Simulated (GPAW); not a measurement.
**TiO2 (Anatase): what the settings do to the optical spectrum**

How far do the settings move the optical read-outs of TiO2 (Anatase)?

Calculated with GPAW 26.7.0; DFT, PBE, plane-wave PAW (GPAW data sets), scalar-relativistic, RPA, optical limit.

Most raw output is cut from this account.

## 1. Set-up

The structure is tetragonal, space group I4_1/amd (No. 141). The conventional cell has a = 3.784 Å, b = 3.784 Å, c = 9.515 Å, α = 90.00°, β = 90.00°, γ = 90.00°. Nearest to Ti lie 6 O at 1.93 to 1.98 Å. Nearest to O lie 3 Ti at 1.93 to 1.98 Å. Farther neighbours and most contacts between anions are not listed.

Coordinates:

```cif
data_structure
_symmetry_space_group_name_H-M 'P 1'
_symmetry_Int_Tables_number 1
_cell_length_a 5.4582
_cell_length_b 5.4582
_cell_length_c 5.4582
_cell_angle_alpha 139.435
_cell_angle_beta 139.435
_cell_angle_gamma 58.713
_cell_volume 68.13
loop_
_atom_site_label
_atom_site_type_symbol
_atom_site_fract_x
_atom_site_fract_y
_atom_site_fract_z
_atom_site_occupancy
Ti1 Ti 0.75000 0.25000 0.50000 1
Ti2 Ti 0.00000 0.00000 0.00000 1
O3 O 0.79190 0.79190 0.00000 1
O4 O 0.54190 0.04190 0.50000 1
O5 O 0.95810 0.45810 0.50000 1
O6 O 0.20810 0.20810 0.00000 1
```

## 2. Spectrum

The spectrum is a sum over vertical transitions between filled and empty bands at the fixed density, so many empty bands are needed.

df.py reads:

```python
from gpaw.response.df import DielectricFunction

df = DielectricFunction('full.gpw', frequencies={'type': 'nonlinear', 'domega0': 0.03, 'omega2': 8},
                        ecut=50,
                        eta=0.15,
                        nbands=56,
                        eshift=0.4,
                        txt='df.txt')
for direction in ['x', 'z']:
    df.get_dielectric_function(xc='RPA', direction=direction, filename=f'df_{direction}.csv')
```

Command:

```console
$ OMP_NUM_THREADS=1 python df.py
```

The job ended after 2.1 min (1 thread of Arm Neoverse V1, shared host; peak memory 0.34 GiB).

This step gave:

- electronic dielectric constant ε∞, mean over x, y and z (by symmetry where fewer were run): 5.590
- main peak of Im epsilon, first axis: 5.313 eV

Values under the direct gap are tails of Lorentzian lines. Im ε against photon energy; read off at these points:

```
photon energy (eV)   E ∥ x   E ∥ z
              0.00       0       0
              0.50  0.0251  0.0198
              1.00  0.0545  0.0427
              1.50  0.0957  0.0731
              2.00   0.167   0.121
              2.50   0.356   0.212
              3.00    1.53   0.471
              3.50    2.71    2.25
              4.00    5.63    6.31
              4.50    7.62    6.32
              4.61    7.78    7.03
              4.65    7.75    7.13
              5.00    6.65    4.73
              5.32    7.82    3.63
              5.50    7.41    3.00
              6.00    5.01    3.29
              6.50    4.11    3.32
              7.00    4.76    3.30
              7.50    5.57    4.46
              7.73    5.98    5.68
              8.00    4.74    6.79
              8.50    3.51    7.93
              8.58    3.39    8.09
              9.00    2.89    5.93
              9.50    2.40    6.05
             10.00    1.94    3.14
             10.50    1.44    1.67
             11.00    1.23    1.12
             11.50    1.11   0.770
             12.00   0.995   0.580
             12.50    1.08   0.713
             13.00   0.925   0.569
             13.50   0.824   0.592
```

The most distinct maxima of the Im ε (E ∥ x) lie at 4.61, 5.32 and 7.73 eV, the highest at 5.32 eV. 

## 3. Scissors of 0.8 eV

The gap is opened by hand; the transitions move up and the static response falls.

Changes to df.py since step 2:

```diff
@@ -6,3 +6,3 @@
                         nbands=56,
-                        eshift=0.4,
+                        eshift=0.8,
                         txt='df.txt')
```

Command:

```console
$ OMP_NUM_THREADS=1 python df.py
```

Wall time 2 min (1 thread); peak memory 0.34 GiB.

This step gave:

| Quantity | Value |
| --- | --- |
| electronic dielectric constant ε∞, mean over x, y and z (by symmetry where fewer were run) | 5.309 |
| main peak of Im epsilon, first axis | 5.714 eV |

The runs together, line E ∥ x. Table of Im ε, E ∥ x by photon energy; read off at these points:

```
photon energy (eV)  base run  scissors of 0.8 eV
              0.00         0                   0
              0.50    0.0251              0.0194
              1.00    0.0545              0.0414
              1.50    0.0957              0.0701
              2.00     0.167               0.113
              2.50     0.356               0.195
              3.00      1.53               0.454
              3.50      2.71                2.05
              4.00      5.63                3.30
              4.50      7.62                6.62
              4.61      7.78                7.19
              5.00      6.65                7.78
              5.32      7.82                6.72
              5.50      7.41                6.97
              5.71      6.70                7.82
              6.00      5.01                7.10
              6.50      4.11                4.58
              7.00      4.76                4.11
              7.50      5.57                5.13
              7.73      5.98                5.77
              8.00      4.74                5.81
              8.15      4.32                5.97
              8.50      3.51                4.44
              9.00      2.89                3.38
              9.50      2.40                2.61
             10.00      1.94                2.38
             10.50      1.44                1.80
             11.00      1.23                1.37
             11.50      1.11                1.20
             12.00     0.995                1.07
             12.50      1.08                1.02
             13.00     0.925                1.06
             13.50     0.824               0.920
```

ε∞ goes from 5.59 to 5.31 and the main peak goes from 5.31 to 5.71 eV, at about the same cost.

## 4. Scissors of 1.2 eV

A scissors shift moves all empty bands up rigidly, as a cheap stand-in for the quasiparticle correction.

Changes to df.py since step 3:

```diff
@@ -6,3 +6,3 @@
                         nbands=56,
-                        eshift=0.8,
+                        eshift=1.2,
                         txt='df.txt')
```

Command:

```console
$ OMP_NUM_THREADS=1 python df.py
```

It took 2 min on 1 thread; peak memory 0.34 GiB.

This step gave:

* electronic dielectric constant ε∞, mean over x, y and z (by symmetry where fewer were run): 5.065
* main peak of Im epsilon, first axis: 6.113 eV

The runs together, line E ∥ x. Table of Im ε, E ∥ x by photon energy; read off at these points:

```
photon energy (eV)  base run  scissors of 1.2 eV
              0.00         0                   0
              0.50    0.0251              0.0154
              1.00    0.0545              0.0325
              1.50    0.0957              0.0536
              2.00     0.167              0.0830
              2.50     0.356               0.130
              3.00      1.53               0.226
              3.50      2.71               0.610
              4.00      5.63                2.50
              4.50      7.62                3.79
              4.61      7.78                4.18
              5.00      6.65                7.17
              5.32      7.82                7.68
              5.50      7.41                7.66
              6.00      5.01                7.53
              6.12      4.53                7.83
              6.50      4.11                6.75
              7.00      4.76                4.39
              7.50      5.57                4.32
              7.73      5.98                4.63
              8.00      4.74                5.59
              8.50      3.51                5.97
              9.00      2.89                4.22
              9.50      2.40                3.30
             10.00      1.94                2.45
             10.50      1.44                2.34
             11.00      1.23                1.73
             11.50      1.11                1.34
             12.00     0.995                1.16
             12.50      1.08                1.03
             13.00     0.925                1.04
             13.50     0.824                1.02
```

ε∞ goes from 5.59 to 5.07 and the main peak goes from 5.31 to 6.11 eV, at about the same cost.

## 5. Scissors of 1.6 eV

Changes to df.py since step 4:

```diff
@@ -6,3 +6,3 @@
                         nbands=56,
-                        eshift=1.2,
+                        eshift=1.6,
                         txt='df.txt')
```

Command:

```console
$ OMP_NUM_THREADS=1 python df.py
```

The job ended after 2 min (1 thread; peak memory 0.34 GiB).

Read-outs, printed or worked out from the files:

| Property | Result |
| --- | --- |
| electronic dielectric constant ε∞, mean over x, y and z (by symmetry where fewer were run) | 4.852 |
| main peak of Im epsilon, first axis | 6.514 eV |

The runs together, line E ∥ x. The Im ε, E ∥ x by photon energy; read off at these points:

```
photon energy (eV)  base run  scissors of 1.6 eV
              0.00         0                   0
              0.50    0.0251              0.0125
              1.00    0.0545              0.0261
              1.50    0.0957              0.0423
              2.00     0.167              0.0636
              2.50     0.356              0.0947
              3.00      1.53               0.147
              3.50      2.71               0.263
              4.00      5.63               0.875
              4.50      7.62                2.57
              4.61      7.78                2.51
              5.00      6.65                4.15
              5.32      7.82                6.79
              5.50      7.41                7.39
              6.00      5.01                7.24
              6.50      4.11                7.83
              7.00      4.76                6.31
              7.50      5.57                4.26
              7.73      5.98                4.10
              8.00      4.74                4.56
              8.50      3.51                5.81
              8.89      3.13                5.97
              9.00      2.89                5.81
              9.50      2.40                4.00
             10.00      1.94                3.22
             10.50      1.44                2.40
             11.00      1.23                2.30
             11.50      1.11                1.64
             12.00     0.995                1.31
             12.50      1.08                1.13
             13.00     0.925               0.999
             13.50     0.824                1.07
```

ε∞ goes from 5.59 to 4.85 and the main peak goes from 5.31 to 6.51 eV, at about the same cost.

## 6. Scissors of 2 eV

Changes to df.py since step 5:

```diff
@@ -6,3 +6,3 @@
                         nbands=56,
-                        eshift=1.6,
+                        eshift=2.0,
                         txt='df.txt')
```

Command:

```console
$ OMP_NUM_THREADS=1 python df.py
```

It took 2 min on 1 thread; peak memory 0.33 GiB.

This step gave:

| Property | Result |
| --- | --- |
| electronic dielectric constant ε∞, mean over x, y and z (by symmetry where fewer were run) | 4.662 |
| main peak of Im epsilon, first axis | 6.913 eV |

The runs together, line E ∥ x. Table of Im ε, E ∥ x by photon energy; read off at these points:

```
photon energy (eV)  base run  scissors of 2 eV
              0.00         0                 0
              0.50    0.0251            0.0103
              1.00    0.0545            0.0213
              1.50    0.0957            0.0342
              2.00     0.167            0.0504
              2.50     0.356            0.0725
              3.00      1.53             0.106
              3.50      2.71             0.165
              4.00      5.63             0.310
              4.50      7.62              1.21
              4.61      7.78              1.59
              5.00      6.65              2.52
              5.32      7.82              3.86
              5.50      7.41              4.74
              6.00      5.01              7.50
              6.50      4.11              6.80
              6.93      4.62              7.84
              7.00      4.76              7.72
              7.50      5.57              5.70
              7.73      5.98              4.52
              8.00      4.74              4.20
              8.50      3.51              4.61
              9.00      2.89              5.59
              9.35      2.39              5.97
              9.50      2.40              5.26
             10.00      1.94              3.74
             10.50      1.44              3.11
             11.00      1.23              2.40
             11.50      1.11              2.15
             12.00     0.995              1.54
             12.50      1.08              1.26
             13.00     0.925              1.12
             13.50     0.824             0.991
```

ε∞ goes from 5.59 to 4.66 and the main peak goes from 5.31 to 6.91 eV, at about the same cost.

## 7. Runs side by side

Times are for 1 thread of Arm Neoverse V1, shared host. Results by setting:

```
no.                 run  electronic dielectric constant ε∞, mean over x, y and z (by symmetry where fewer were run)  main peak of Im epsilon, first axis (eV)     time  memory (GiB)
  1            scissors                                                                                       5.590                                     5.313  2.1 min          0.34
  2  scissors of 0.8 eV                                                                                       5.309                                     5.714    2 min          0.34
  3  scissors of 1.2 eV                                                                                       5.065                                     6.113    2 min          0.34
  4  scissors of 1.6 eV                                                                                       4.852                                     6.514    2 min          0.34
  5    scissors of 2 eV                                                                                       4.662                                     6.913    2 min          0.33
```

## 8. What came out

```yaml
electronic_dielectric_constant_eps_infinity_mean_over_x_y_and_z_by_symmetry_where_fewer_were_run_rpa: 5.59
main_peak_of_im_epsilon_first_axis: 5.31 eV
```

In words: ε∞ moves most in “scissors of 2 eV” (-17 %), “scissors of 1.6 eV” (-13 %) and “scissors of 1.2 eV” (-9 %). Local fields change the static value along x from 5.85 to 5.72 (-2 %). Across the runs of step 7 the electronic dielectric constant ε∞, mean over x, y and z (by symmetry where fewer were run) runs from 4.66 (scissors of 2 eV) to 5.59 (scissors). Excitons and phonon-assisted transitions are missing. The sum runs over mesh points, so small or evenly spaced maxima can still be ripples of the mesh. In this version of GPAW the matrix elements of the optical limit are incomplete, which can lower ε − 1 by up to a tenth where first-row anions or d states rule, and shift it by more in d metals.

[Machine, clock and banner lines and Python warnings are left out of the logs.]

[Logs are printed without paths, hosts, clocks, repeated set-up lines and the standing remarks that a program may print on its own settings, such as how far it seeks lower states.]

[Hosts, paths, dates, database ids (printed as entryN), source tags and the programs' standing remarks are cut or masked in the printed files.]
